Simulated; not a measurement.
## ZnS (F-43m): ε0 against k divisions along a1, fitted and tested on a withheld row

The database entry behind the starting cell differs from later determinations by our own check (about 0.1 % short), so it need not match the best structure at ambient conditions.

System: ZnS (F-43m), 1 S and 1 Zn in the cell. Cell as run: a = 3.745, b = 3.745, c = 3.745 Å, angles 60.0, 60.0, 60.0°, 2 atoms. From the study “ZnS (F-43m): the dielectric response against the k mesh”.

Method: DFT LDA, scalar-relativistic, plane waves, PAW; PAW set soft_1. Settings shared by all rows: cutoff 420 eV. The highest mode without the field stays within 1 cm⁻¹ of its last value from 4 divisions on. The PAW files were made for PBE; the program adapts parts of them to the functional of the run, but their partial waves stay those of PBE, an approximation that was not tested in this session. Only the zone centre was solved, so an instability at another wavevector cannot show here.

One cell throughout; the field response is solved on the k mesh of the run itself.

Computed values, one withheld:

```
k divisions along a1      ε0
                   4  8.2362
                   6       ?
                   8  8.7451
                  10  8.7812
                  12  8.7930
                  14  8.7972
                  16  8.7988
                  20  8.7997
```

What ε0 should the row at k divisions along a1 = 6 hold? Fit a suitable law to the other rows.

**Law.** In an insulator the error of a k mesh falls about exponentially with the number of divisions N, so ε0 is a straight line in u = exp(−N/N₀); trying N₀ in steps of 0.1 on the rows given, the residuals are least at N₀ = 1.9. Only rows from 6 divisions up are used. In symbols, ε0 = c0 + c1 u.

**Fit.** Least squares on 6 rows: the means are 0.00378388 for u and 8.78583 for the value; the sums about the means are Sxx = 1.6483e-4 and Sxy = -6.0509e-4. So c1 = Sxy/Sxx = -3.67109 and c0 = 8.78583 − c1 × 0.00378388 = 8.79972.

```
k divisions along a1  computed      fit  computed − fit
                   8    8.7451  8.74524        -0.00014
                  10    8.7812  8.78071         0.00049
                  12    8.7930  8.79308        -0.00008
                  14    8.7972  8.79740        -0.00020
                  16    8.7988  8.79891        -0.00011
                  20    8.7997  8.79962         0.00008
```

The intercept, 8.7997, is this law's estimate for an infinitely dense mesh; one exponential need not hold in the tail.

**Prediction.** At k divisions along a1 = 6 the law predicts 8.64364. The computed value is 8.6265, 0.01714 below the prediction (0.2 % of it). The row lies beyond the fitted rows, so this is an extrapolation. The miss is 73 times the rms residual of the fit, 0.00023.

So the prediction fails: the law follows the fitted rows but not this one.

Wall times in the study that this comes from, which may hold more runs than are used here (LDA, ZnS, 2 atoms, cutoff 420 eV), all on 4 threads of AMD EPYC 7B13 (Zen 3), shared host:

| run | k-mesh | wall time |
| --- | --- | --- |
| cell relaxation | 10×10×10 | 3.3 s |
| cell relaxation | 12×12×12 | 2.8 s |
| DFPT phonons | 4×4×4 | 1.7 s |
| DFPT phonons | 6×6×6 | 3.2 s |
| DFPT phonons | 8×8×8 | 5.7 s |
| DFPT phonons | 10×10×10 | 9.9 s |
| DFPT phonons | 12×12×12 | 16 s |
| DFPT phonons | 14×14×14 | 24 s |
| DFPT phonons | 16×16×16 | 35 s |
| DFPT phonons | 20×20×20 | 66 s |

[Logs are printed without paths, hosts, clocks, repeated set-up lines and the standing remarks that a program may print on its own settings, such as how far it seeks lower states.]

[Hosts, paths, dates, database ids (printed as entryN), source tags and the programs' standing remarks are cut or masked in the printed files.]
